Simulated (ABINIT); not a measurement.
Related calculations, starting from ZnSe (Stilleite).

Symmetry: F-43m, No. 216, cubic system. Conventional cell: a = 5.668 Å, b = 5.668 Å, c = 5.668 Å, α = 90.00°, β = 90.00°, γ = 90.00°. Nearest to Zn lie 4 Se at 2.45 Å. Nearest to Se lie 4 Zn at 2.45 Å. Farther neighbours and most contacts between anions are not listed.

```xyz
2
Lattice="0.0000 2.8338 2.8338 2.8338 0.0000 2.8338 2.8338 2.8338 0.0000" Properties=species:S:1:pos:R:3 pbc="T T T"
Zn    0.0000    0.0000    0.0000
Se    1.4169    1.4169    1.4169
```

The cell and positions come from the Crystallography Open Database and are kept as given unless a step says otherwise.

One G0W0 run on PBE (4×4×4 mesh, 119 bands, screening to 130.6 eV, Godby-Needs plasmon pole) corrected all points of the mesh. The rows give the lowest empty level at some of them and its correction, each set counted from its own valence top. Program: ABINIT 10.8.3.

```csv
k point,PBE level (eV),correction (eV)
Γ,1.288,0.720
"(0.500, 0.000, 0.000)",2.546,0.783
"(0.250, 0.000, 0.000)",2.75,0.800
"(0.500, 0.500, 0.000)",2.991,0.553
"(0.500, 0.250, 0.000)",3.757,0.759
"(-0.250, 0.250, 0.000)",4.146,0.918
"(-0.250, 0.500, 0.250)",5.485,0.718
```

**Question.** Fit the values against the PBE level by a straight line and predict the withheld point, (0.250, 0.250, 0.000) (PBE level = 3.929). How good is the prediction?

Least squares: the means are x = 3.281 and y = 0.750 eV; Σ(x − x̄)(y − ȳ) = 0.1435 and Σ(x − x̄)² = 10.71, so the slope is 0.01339.

correction: 0.706 +0.01339 x eV, with an r.m.s. residual of 0.100 eV. It predicts 0.759 eV; the run gave 0.892 eV, a miss of +0.133 eV, 36 % of the range of the series. The form is too simple for this series.

A rigid shift has slope zero. Here the lowest empty band is stretched by 1.3 %, and over these points the correction spans 0.36 eV. The scatter about the line shows that the correction follows the character of each state, not its energy alone.

Limits: not at the basis limit; no spin-orbit coupling; coarse k mesh.

Wall times in the study that this comes from, which may hold more runs than are used here (ABINIT, PBE, ZnSe, 2 atoms, cutoff 48 Ha), all on 4 MPI ranks of Arm Neoverse V1, shared host:

| run | k-mesh | bands | screening cutoff | frequencies | wall time |
| --- | --- | --- | --- | --- | --- |
| SCF | 6×6×6 | – | – | – | 28 s |
| states at fixed density | 4×4×4 | 129 | – | – | 38 s |
| screening | 4×4×4 | 119 | 4.8 Ha | plasmon pole | 51 s |
| G0W0 self-energy | 4×4×4 | 119 | 4.8 Ha | plasmon pole | 2.8 min |

Each time is that of one step. Some steps read the files of earlier runs, which need not all be listed here.

[Paths, hosts, dates, memory and timing lines, banners, echoed tables and standing remarks are left out of the program output.]

[Logs are printed without paths, hosts, clocks, repeated set-up lines and the standing remarks that a program may print on its own settings, such as how far it seeks lower states.]

[Runs of the session that timed out or met a known fault of the program may be left out.]

[Hosts, paths, dates, database ids (printed as entryN), source tags and the programs' standing remarks are cut or masked in the printed files.]

[G0W0 gaps are taken among the corrected bands and points alone; a level outside them can change the order at an edge.]

[Where the unnamed code stands beside ABINIT at settings called matched, ABINIT's density can come from a denser mesh and the files from another edition; pairs whose starting gaps differed by over 0.03 eV were left out, so agreement reads better than it is.]
